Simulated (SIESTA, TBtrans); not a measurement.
# Green-function transport: 1,2-ethanediamine between adatoms on two Au(111) faces, 3 x 3 cell, first of a series, part 3 of 4

The experiment to be met: break-junction conductances of alkanediamines with 2 to 8 carbon atoms on gold decay with β = 0.91 ± 0.03 per methylene group (Single-molecule circuits with well-defined molecular conductance (2006), arXiv cond-mat/0603281). How does the conductance change along a series of junctions, the first being 1,2-ethanediamine between adatoms on two Au(111) faces, 3 x 3 cell? The current runs along the third cell vector; the first and last atoms are layers of the leads.

SIESTA 5.4.2 and TBtrans 5.4.2; LDA, numerical atomic orbitals (DZP, SZP on the leads), PseudoDojo norm-conserving files converted to PSML; Green functions with half-infinite leads (the session's first sound run).

So far, conductance (G₀): step 4 (transmission at zero bias, 86 atoms, case carbon atoms 2) 0.00225. Also open channels of the lead: step 4 7.69.

## 5. Self-consistent junction, 0 V, 89 atoms, case carbon atoms 3

This step: LDA, numerical atomic orbitals (DZP, SZP on the leads), PseudoDojo norm-conserving files converted to PSML; periodic run of the junction (SIESTA 5.4.2).

System of this step: 1,3-propanediamine between adatoms on two Au(111) faces, 3 x 3 cell. The cell holds 89 atoms: 74 Au, 10 H, 2 N and 3 C. Cell: a = 8.846 Å, b = 8.846 Å, c = 28.930 Å, α = 90.0°, β = 90.0°, γ = 60.0°. Regions: left electrode layer, 27 atoms (27 Au); scattering region, 35 atoms (20 Au, 10 H, 2 N and 3 C); right electrode layer, 27 atoms (27 Au). The structure's axis is c.

Changed here: carbon atoms 3.

DEV.fdf reads:

```
SystemLabel DEV
NumberOfAtoms 89
NumberOfSpecies 4
%block ChemicalSpeciesLabel
  1 79 Au
  2 1 H
  3 7 N
  4 6 C
%endblock ChemicalSpeciesLabel
LatticeConstant 1.0 Ang
%block LatticeVectors
  8.845906 0.000000 0.000000
  4.422953 7.660779 0.000000
  0.000000 0.000000 28.930435
%endblock LatticeVectors
AtomicCoordinatesFormat Ang
%block AtomicCoordinatesAndAtomicSpecies
  0.000000 0.000000 1.203775 1
  1.474318 2.553593 1.203775 1
  2.948635 5.107186 1.203775 1
  2.948635 0.000000 1.203775 1
  4.422953 2.553593 1.203775 1
  5.897271 5.107186 1.203775 1
  5.897271 0.000000 1.203775 1
  7.371588 2.553593 1.203775 1
  8.845906 5.107186 1.203775 1
  1.474318 0.851198 3.611326 1
  2.948635 3.404791 3.611326 1
  4.422953 5.958384 3.611326 1
  4.422953 0.851198 3.611326 1
  5.897271 3.404791 3.611326 1
  7.371588 5.958384 3.611326 1
  7.371588 0.851198 3.611326 1
  8.845906 3.404791 3.611326 1
  10.320223 5.958384 3.611326 1
  2.948635 1.702395 6.018877 1
  4.422953 4.255988 6.018877 1
  5.897271 6.809581 6.018877 1
  5.897271 1.702395 6.018877 1
  7.371588 4.255988 6.018877 1
  8.845906 6.809581 6.018877 1
  8.845906 1.702395 6.018877 1
  10.320223 4.255988 6.018877 1
  11.794541 6.809581 6.018877 1
  4.422953 2.553593 8.185672 1
  3.034520 0.758761 8.755352 2
  4.475003 0.302288 9.367087 2
  3.790750 1.057905 9.370249 3
  2.501753 2.028505 10.697250 2
  3.271125 1.249265 10.719835 4
  2.797181 0.322206 11.060646 2
  4.873850 2.571836 11.313912 2
  4.396545 1.650563 11.672533 4
  5.168758 0.870372 11.684005 2
  3.860118 1.865156 13.087603 4
  3.092780 2.646889 13.088225 2
  3.390207 0.947308 13.457292 2
  5.367440 3.107998 13.674003 2
  5.659212 1.542349 13.998289 2
  4.926083 2.250850 14.007347 3
  4.422953 2.553593 15.929662 1
  1.474318 0.851198 18.096457 1
  2.948635 3.404791 18.096457 1
  4.422953 5.958384 18.096457 1
  4.422953 0.851198 18.096457 1
  5.897271 3.404791 18.096457 1
  7.371588 5.958384 18.096457 1
  7.371588 0.851198 18.096457 1
  8.845906 3.404791 18.096457 1
  10.320223 5.958384 18.096457 1
  2.948635 1.702395 20.504008 1
  4.422953 4.255988 20.504008 1
  5.897271 6.809581 20.504008 1
  5.897271 1.702395 20.504008 1
  7.371588 4.255988 20.504008 1
  8.845906 6.809581 20.504008 1
  8.845906 1.702395 20.504008 1
  10.320223 4.255988 20.504008 1
  11.794541 6.809581 20.504008 1
  0.000000 0.000000 22.911559 1
  1.474318 2.553593 22.911559 1
  2.948635 5.107186 22.911559 1
  2.948635 0.000000 22.911559 1
  4.422953 2.553593 22.911559 1
  5.897271 5.107186 22.911559 1
  5.897271 0.000000 22.911559 1
  7.371588 2.553593 22.911559 1
  8.845906 5.107186 22.911559 1
  1.474318 0.851198 25.319109 1
  2.948635 3.404791 25.319109 1
  4.422953 5.958384 25.319109 1
  4.422953 0.851198 25.319109 1
  5.897271 3.404791 25.319109 1
  7.371588 5.958384 25.319109 1
  7.371588 0.851198 25.319109 1
  8.845906 3.404791 25.319109 1
  10.320223 5.958384 25.319109 1
  2.948635 1.702395 27.726660 1
  4.422953 4.255988 27.726660 1
  5.897271 6.809581 27.726660 1
  5.897271 1.702395 27.726660 1
  7.371588 4.255988 27.726660 1
  8.845906 6.809581 27.726660 1
  8.845906 1.702395 27.726660 1
  10.320223 4.255988 27.726660 1
  11.794541 6.809581 27.726660 1
%endblock AtomicCoordinatesAndAtomicSpecies
XC.Functional LDA
XC.Authors PW92
PAO.BasisSize DZP
PAO.EnergyShift 0.01 Ry
PAO.SplitNorm 0.15
Mesh.Cutoff 300 Ry
ElectronicTemperature 300 K
Spin non-polarized
MaxSCFIterations 200
SCF.MustConverge true
SCF.DM.Tolerance 0.0001
SCF.H.Tolerance 0.001 eV
SCF.Mixer.Method Pulay
SCF.Mixer.Weight 0.05
SCF.Mixer.History 10
WriteMullikenPop 1
%block PAO.BasisSizes
  Au SZP
%endblock PAO.BasisSizes
%block kgrid.MonkhorstPack
  4 0 0 0.0
  0 4 0 0.0
  0 0 2 0.0
%endblock kgrid.MonkhorstPack
%block TS.Elecs
  Left
  Right
%endblock TS.Elecs
%block TS.Elec.Left
  HS ELEC.TSHS
  chemical-potential Left
  semi-inf-direction -A3
  electrode-position 1
  bulk false
  Eta 0.0001 eV
  Out-of-core true
  tbt.Out-of-core false
%endblock TS.Elec.Left
%block TS.Elec.Right
  HS ELEC.TSHS
  chemical-potential Right
  semi-inf-direction +A3
  electrode-position end -1
  bulk false
  Eta 0.0001 eV
  Out-of-core true
  tbt.Out-of-core false
%endblock TS.Elec.Right
%block TS.ChemPots
  Left
  Right
%endblock TS.ChemPots
%block TS.ChemPot.Left
  mu V/2
  contour.eq
    begin
      C-Left
      T-Left
    end
%endblock TS.ChemPot.Left
%block TS.Contour.C-Left
  part circle
  from -130.0 eV + V/2 to -10 kT + V/2
  points 40
  method g-legendre
%endblock TS.Contour.C-Left
%block TS.Contour.T-Left
  part tail
  from prev to inf
  points 10
  method g-fermi
%endblock TS.Contour.T-Left
%block TS.ChemPot.Right
  mu -V/2
  contour.eq
    begin
      C-Right
      T-Right
    end
%endblock TS.ChemPot.Right
%block TS.Contour.C-Right
  part circle
  from -130.0 eV - V/2 to -10 kT - V/2
  points 40
  method g-legendre
%endblock TS.Contour.C-Right
%block TS.Contour.T-Right
  part tail
  from prev to inf
  points 10
  method g-fermi
%endblock TS.Contour.T-Right
TS.Elecs.Neglect.Principal true
TS.Contours.Eq.Pole 2.5 eV
%block TS.Contours.nEq
  neq
%endblock TS.Contours.nEq
%block TS.Contour.nEq.neq
  part line
  from -|V|/2 - 5 kT to |V|/2 + 5 kT
  delta 0.02 eV
  method mid-rule
%endblock TS.Contour.nEq.neq
SaveElectrostaticPotential true
DM.UseSaveDM true
SolutionMethod diagon
TS.HS.Save true
```

The run is started by

```sh
$ OMP_NUM_THREADS=1 mpirun -n 8 siesta DEV.fdf > s1.scf0.out
```

Output:

```text
[...]
initatomlists: Number of atoms, orbitals, and projectors:     89  1077  1940
siesta: k-grid: Number of k-points = 23
Attempting to read DM from file... Failed...
InitMesh: MESH = 80 x 80 x 320 = 2048000
[...]
iscf     Eharris(eV)        E_KS(eV)     FreeEng(eV)     dDmax    Ef(eV) dHmax(eV)
[...]
scf:   21  -298181.109299  -298181.109300  -298181.161022  0.000055 -2.221821  0.004460
   scf:   22  -298181.109276  -298181.109289  -298181.161032  0.000161 -2.221455  0.002274
   scf:   23  -298181.109293  -298181.109291  -298181.161033  0.000029 -2.221508  0.001449
   scf:   24  -298181.109291  -298181.109291  -298181.161034  0.000015 -2.221567  0.000872
[...]
SCF Convergence by DM+H criterion
max |DM_out - DM_in|         :     0.0000153681
max |H_out - H_in|      (eV) :     0.0008716582
SCF cycle converged after 24 iterations
siesta:         Total = -298181.109291
siesta:         Fermi =      -2.221567
dhscf: Vacuum level (max, mean) =    1.150567    0.265472 eV
Job completed
```

Elapsed: 17 min, on 8 MPI ranks of Arm Neoverse N1, shared host; peak memory 2.1 GiB.

The largest force on an atom between the electrode layers is 3.7 eV/Å, so this geometry lies far from its minimum at this level.

## 6. Transmission at zero bias, 89 atoms, case carbon atoms 3

This step: LDA, numerical atomic orbitals (DZP, SZP on the leads), PseudoDojo norm-conserving files converted to PSML; Hamiltonian of the periodic cell between leads' self-energies (TBtrans 5.4.2).

TBT.fdf reads:

```
TS.Voltage 0 eV
TBT.HS DEV.TSHS
%block TBT.k
  4 0 0 0.0
  0 4 0 0.0
  0 0 1 0.0
%endblock TBT.k
%block TBT.Contour.line
  from -1.02 eV to 1.02 eV
  delta 0.04 eV
  method mid-rule
%endblock TBT.Contour.line
TBT.T.Bulk true
TBT.DOS.Gf true
TBT.T.Eig 3
TBT.Elecs.Eta 0.0001 eV
%include DEV.fdf
```

The run is started by

```sh
$ OMP_NUM_THREADS=1 mpirun -n 8 tbtrans TBT.fdf > s1.tbt0.out
```

Output:

```text
[set-up: chosen lines alone; mixer, timer, moment and ruler lines and repeats of a warning are left out throughout]
                           *  WELCOME TO TBtrans  *
reinit: Reading from file TBT.fdf
reinit: System Label: DEV
tbt: Number of transport k-points = 10
tbt: Electronic temperature (reference)             =  300.0000 K
tbt: No applied bias
tbt:           >> Electrodes <<
tbt: >> Left
tbt:   Chemical shift                               =    0.000000 eV
tbt:   Electronic temperature                       =  300.000000 K
[...]
tbt:   Electronic temperature                       =  300.000000 K
tbt:   Electrode self-energy imaginary Eta          =  0.1000E-03 eV
ts:              >> TBtrans contour <<
 Left principal cell is perfect!
 Right principal cell is perfect!
Region (35): [A]-device
  [ 28 -- 62 ]
  [ 1 -- 27 ]
  [ 28 -- 37 ]
  [ 63 -- 89 ]
  [ 45 -- 62 ]
Region (3): [TRI] device region
tbt: [memory] sum of electrode and sparse: 28.673 MB
tbt: Estimated file size of DEV.TBT.nc: 2.119 MB
[...]
Currents (ensure entire Fermi function window):
Left -> Right, V [V] / I [A]:  0.00000     V /  0.00000     A
Left -> Right, V [V] / P [W]:  0.00000     V /  0.00000     W
```

The job ended after 8.4 min (8 MPI ranks; peak memory 0.79 GiB).

One spin. The transmission by energy, zero at the Fermi level:

energy (eV), transmission and a bar from the least value:
```
   -1.000    0.00018 
   -0.920    0.00018 
   -0.800    0.00019 
   -0.720    0.00021 #
   -0.600    0.00025 ##
   -0.520    0.00030 ###
   -0.440    0.00040 ######
   -0.320    0.00040 ######
   -0.240    0.00039 #####
   -0.160    0.00043 ######
   -0.040    0.00050 ########
    0.000    0.00052 #########
    0.040    0.00056 ##########
    0.160    0.00103 ######################
    0.200    0.00134 ##############################
    0.240    0.00122 ###########################
    0.320    0.00067 #############
    0.440    0.00053 #########
    0.520    0.00055 ##########
    0.600    0.00060 ###########
    0.720    0.00069 #############
    0.800    0.00077 ###############
    0.920    0.00092 ###################
    1.000    0.00105 #######################
```

The conductance is 5.3e-4 G0, 0.24 times that of the case carbon atoms 2. The largest eigenchannels at the Fermi level pass 4.3e-4, 8.8e-5 and 6.0e-6 (means over the transverse mesh). The thermopower is negative, since T(E) rises through the Fermi level.

## 7. The junction at zero bias, 92 atoms, case carbon atoms 4

This step: LDA, numerical atomic orbitals (DZP, SZP on the leads), PseudoDojo norm-conserving files converted to PSML; periodic run of the junction (SIESTA 5.4.2).

System of this step: 1,4-butanediamine between adatoms on two Au(111) faces, 3 x 3 cell. The cell holds 92 atoms: 74 Au, 12 H, 2 N and 4 C. Its edges and angles: a = 8.846 Å, b = 8.846 Å, c = 29.164 Å, α = 90.0°, β = 90.0°, γ = 60.0°. Regions: left electrode layer, 27 atoms (27 Au); scattering region, 38 atoms (20 Au, 12 H, 2 N and 4 C); right electrode layer, 27 atoms (27 Au). The structure's axis is c.

Changed here: carbon atoms 4.

Edit DEV.fdf of step 5 so:

```diff
@@ -1,3 +1,3 @@
 SystemLabel DEV
-NumberOfAtoms 89
+NumberOfAtoms 92
 NumberOfSpecies 4
@@ -13,3 +13,3 @@
   4.422953 7.660779 0.000000
-  0.000000 0.000000 28.930435
+  0.000000 0.000000 29.164319
 %endblock LatticeVectors
@@ -45,63 +45,11 @@
   4.422953 2.553593 8.185672 1
-  3.034520 0.758761 8.755352 2
-  4.475003 0.302288 9.367087 2
-  3.790750 1.057905 9.370249 3
-  2.501753 2.028505 10.697250 2
-  3.271125 1.249265 10.719835 4
-  2.797181 0.322206 11.060646 2
-  4.873850 2.571836 11.313912 2
-  4.396545 1.650563 11.672533 4
-  5.168758 0.870372 11.684005 2
-  3.860118 1.865156 13.087603 4
-  3.092780 2.646889 13.088225 2
-  3.390207 0.947308 13.457292 2
-  5.367440 3.107998 13.674003 2
-  5.659212 1.542349 13.998289 2
-  4.926083 2.250850 14.007347 3
-  4.422953 2.553593 15.929662 1
-  1.474318 0.851198 18.096457 1
-  2.948635 3.404791 18.096457 1
-  4.422953 5.958384 18.096457 1
-  4.422953 0.851198 18.096457 1
-  5.897271 3.404791 18.096457 1
-  7.371588 5.958384 18.096457 1
-  7.371588 0.851198 18.096457 1
-  8.845906 3.404791 18.096457 1
-  10.320223 5.958384 18.096457 1
-  2.948635 1.702395 20.504008 1
-  4.422953 4.255988 20.504008 1
-  5.897271 6.809581 20.504008 1
-  5.897271 1.702395 20.504008 1
-  7.371588 4.255988 20.504008 1
-  8.845906 6.809581 20.504008 1
-  8.845906 1.702395 20.504008 1
-  10.320223 4.255988 20.504008 1
-  11.794541 6.809581 20.504008 1
-  0.000000 0.000000 22.911559 1
-  1.474318 2.553593 22.911559 1
-  2.948635 5.107186 22.911559 1
-  2.948635 0.000000 22.911559 1
-  4.422953 2.553593 22.911559 1
-  5.897271 5.107186 22.911559 1
-  5.897271 0.000000 22.911559 1
-  7.371588 2.553593 22.911559 1
-  8.845906 5.107186 22.911559 1
-  1.474318 0.851198 25.319109 1
-  2.948635 3.404791 25.319109 1
-  4.422953 5.958384 25.319109 1
-  4.422953 0.851198 25.319109 1
-  5.897271 3.404791 25.319109 1
-  7.371588 5.958384 25.319109 1
-  7.371588 0.851198 25.319109 1
-  8.845906 3.404791 25.319109 1
-  10.320223 5.958384 25.319109 1
-  2.948635 1.702395 27.726660 1
-  4.422953 4.255988 27.726660 1
-  5.897271 6.809581 27.726660 1
-  5.897271 1.702395 27.726660 1
-  7.371588 4.255988 27.726660 1
-  8.845906 6.809581 27.726660 1
-  8.845906 1.702395 27.726660 1
-  10.320223 4.255988 27.726660 1
-  11.794541 6.809581 27.726660 1
+  2.162735 3.039196 8.654479 2
+  2.938626 4.444223 8.941816 2
+[... 56 atom lines left out ...]
+  5.897271 1.702395 27.960544 1
+  7.371588 4.255988 27.960544 1
+  8.845906 6.809581 27.960544 1
+  8.845906 1.702395 27.960544 1
+  10.320223 4.255988 27.960544 1
+  11.794541 6.809581 27.960544 1
 %endblock AtomicCoordinatesAndAtomicSpecies
```

Atom lines that are left out differ too.

The run is started by

```sh
$ OMP_NUM_THREADS=1 mpirun -n 8 siesta DEV.fdf > s2.scf0.out
```

Output:

```text
[...]
initatomlists: Number of atoms, orbitals, and projectors:     92  1100  1958
siesta: k-grid: Number of k-points = 23
Attempting to read DM from file... Failed...
InitMesh: MESH = 80 x 80 x 320 = 2048000
[...]
iscf     Eharris(eV)        E_KS(eV)     FreeEng(eV)     dDmax    Ef(eV) dHmax(eV)
[...]
scf:   20  -298376.919799  -298376.919805  -298376.972718  0.000059 -2.350141  0.003156
   scf:   21  -298376.919808  -298376.919806  -298376.972719  0.000034 -2.350252  0.002260
   scf:   22  -298376.919805  -298376.919806  -298376.972720  0.000036 -2.350249  0.001865
   scf:   23  -298376.919802  -298376.919804  -298376.972721  0.000039 -2.350238  0.000952
[...]
SCF Convergence by DM+H criterion
max |DM_out - DM_in|         :     0.0000385118
max |H_out - H_in|      (eV) :     0.0009522545
SCF cycle converged after 23 iterations
siesta:         Total = -298376.919804
siesta:         Fermi =      -2.350238
dhscf: Vacuum level (max, mean) =    1.219561    0.547814 eV
Job completed
```

Elapsed: 17 min, on 8 MPI ranks; peak memory 2.1 GiB.

The largest force on an atom between the electrode layers is 3.4 eV/Å, so this geometry lies far from its minimum at this level.

## 8. Transmission at zero bias, 92 atoms, case carbon atoms 4

This step: LDA, numerical atomic orbitals (DZP, SZP on the leads), PseudoDojo norm-conserving files converted to PSML; Hamiltonian of the periodic cell between leads' self-energies (TBtrans 5.4.2).

TBT.fdf is that of step 6.

The run is started by

```sh
$ OMP_NUM_THREADS=1 mpirun -n 8 tbtrans TBT.fdf > s2.tbt0.out
```

Output:

```text
[set-up: chosen lines alone; mixer, timer, moment and ruler lines and repeats of a warning are left out throughout]
                           *  WELCOME TO TBtrans  *
reinit: Reading from file TBT.fdf
reinit: System Label: DEV
tbt: Number of transport k-points = 10
tbt: Electronic temperature (reference)             =  300.0000 K
tbt: No applied bias
tbt:           >> Electrodes <<
tbt: >> Left
tbt:   Chemical shift                               =    0.000000 eV
tbt:   Electronic temperature                       =  300.000000 K
[...]
tbt:   Electronic temperature                       =  300.000000 K
tbt:   Electrode self-energy imaginary Eta          =  0.1000E-03 eV
ts:              >> TBtrans contour <<
 Left principal cell is perfect!
 Right principal cell is perfect!
Region (38): [A]-device
  [ 28 -- 65 ]
  [ 1 -- 27 ]
  [ 28 -- 37 ]
  [ 66 -- 92 ]
  [ 48 -- 65 ]
Region (3): [TRI] device region
tbt: [memory] sum of electrode and sparse: 29.056 MB
tbt: Estimated file size of DEV.TBT.nc: 2.164 MB
[...]
Currents (ensure entire Fermi function window):
Left -> Right, V [V] / I [A]:  0.00000     V /  0.00000     A
Left -> Right, V [V] / P [W]:  0.00000     V /  0.00000     W
```

Wall time 8.3 min (8 MPI ranks); peak memory 0.8 GiB.

One spin. The transmission by energy, zero at the Fermi level:

```
energy (eV)  transmission
     -1.000        4.6e-5
     -0.920        4.3e-5
     -0.800        4.0e-5
     -0.720        3.9e-5
     -0.600        4.2e-5
     -0.520        4.7e-5
     -0.440        4.8e-5
     -0.320        4.6e-5
     -0.240        4.8e-5
     -0.160        5.2e-5
     -0.040        5.8e-5
      0.000        6.0e-5
      0.040        6.3e-5
      0.160        1.1e-4
      0.200        1.4e-4
      0.240        1.2e-4
      0.320        8.7e-5
      0.440        7.6e-5
      0.520        7.8e-5
      0.600        8.3e-5
      0.720        9.4e-5
      0.800        1.0e-4
      0.920        1.3e-4
      1.000        1.5e-4
```

The conductance is 6.1e-5 G0, 0.027 times that of the case carbon atoms 2. The largest eigenchannels at the Fermi level pass 3.4e-5, 2.1e-5 and 5.3e-6 (means over the transverse mesh). The thermopower is negative, since T(E) rises through the Fermi level. By hand: Mott's formula S = −(π²k²T/3e) d ln T/dE has the factor 7.33 µV/K × eV at 300 K; T(−0.05 eV) = 5.74e-5 and T(+0.05 eV) = 6.37e-5 give a slope of 1.03 per eV and S ≈ -7.55 µV/K, against -9.38 from the full integral.

## 9. The junction at zero bias, 98 atoms, case carbon atoms 6

This step: LDA, numerical atomic orbitals (DZP, SZP on the leads), PseudoDojo norm-conserving files converted to PSML; periodic run of the junction (SIESTA 5.4.2).

System of this step: 1,6-hexanediamine between adatoms on two Au(111) faces, 3 x 3 cell. The cell holds 98 atoms: 74 Au, 16 H, 2 N and 6 C. Its edges and angles: a = 8.846 Å, b = 8.846 Å, c = 32.438 Å, α = 90.0°, β = 90.0°, γ = 60.0°. Regions: left electrode layer, 27 atoms (27 Au); scattering region, 44 atoms (20 Au, 16 H, 2 N and 6 C); right electrode layer, 27 atoms (27 Au). The structure's axis is c.

Changed here: carbon atoms 6.

Edit DEV.fdf of step 7 so:

```diff
@@ -1,3 +1,3 @@
 SystemLabel DEV
-NumberOfAtoms 92
+NumberOfAtoms 98
 NumberOfSpecies 4
@@ -13,3 +13,3 @@
   4.422953 7.660779 0.000000
-  0.000000 0.000000 29.164319
+  0.000000 0.000000 32.438147
 %endblock LatticeVectors
@@ -45,11 +45,11 @@
   4.422953 2.553593 8.185672 1
-  2.162735 3.039196 8.654479 2
-  2.938626 4.444223 8.941816 2
-[... 56 atom lines left out ...]
-  5.897271 1.702395 27.960544 1
-  7.371588 4.255988 27.960544 1
-  8.845906 6.809581 27.960544 1
-  8.845906 1.702395 27.960544 1
-  10.320223 4.255988 27.960544 1
-  11.794541 6.809581 27.960544 1
+  5.874592 3.891324 9.712063 2
+  5.425362 2.990421 9.872209 3
+[... 62 atom lines left out ...]
+  5.897271 1.702395 31.234371 1
+  7.371588 4.255988 31.234371 1
+  8.845906 6.809581 31.234371 1
+  8.845906 1.702395 31.234371 1
+  10.320223 4.255988 31.234371 1
+  11.794541 6.809581 31.234371 1
 %endblock AtomicCoordinatesAndAtomicSpecies
```

Atom lines that are left out differ too.

The run is started by

```sh
$ OMP_NUM_THREADS=1 mpirun -n 8 siesta DEV.fdf > s3.scf0.out
```

Output:

```text
[...]
initatomlists: Number of atoms, orbitals, and projectors:     98  1146  1994
siesta: k-grid: Number of k-points = 23
Attempting to read DM from file... Failed...
InitMesh: MESH = 80 x 80 x 360 = 2304000
[...]
iscf     Eharris(eV)        E_KS(eV)     FreeEng(eV)     dDmax    Ef(eV) dHmax(eV)
[...]
scf:   22  -298767.166813  -298767.166808  -298767.219261  0.000092 -2.265795  0.002303
   scf:   23  -298767.166808  -298767.166808  -298767.219262  0.000015 -2.265795  0.001922
   scf:   24  -298767.166805  -298767.166807  -298767.219263  0.000044 -2.265800  0.001008
   scf:   25  -298767.166807  -298767.166807  -298767.219264  0.000021 -2.265884  0.000448
[...]
SCF Convergence by DM+H criterion
max |DM_out - DM_in|         :     0.0000205478
max |H_out - H_in|      (eV) :     0.0004480560
SCF cycle converged after 25 iterations
siesta:         Total = -298767.166807
siesta:         Fermi =      -2.265884
dhscf: Vacuum level (max, mean) =    1.190825    0.093785 eV
Job completed
```

Run time: 21 min. Hardware: 8 MPI ranks; peak memory 2.2 GiB.

The largest force on an atom between the electrode layers is 3.6 eV/Å, so this geometry lies far from its minimum at this level.

(Part 3 of 4 ends here.)

[Logs are printed without paths, hosts, clocks, repeated set-up lines and the standing remarks that a program may print on its own settings, such as how far it seeks lower states.]

[Hosts, paths, dates, database ids (printed as entryN), source tags and the programs' standing remarks are cut or masked in the printed files.]

[The hand estimate by Mott's formula is printed only where it lies within 25 % of the full integral.]
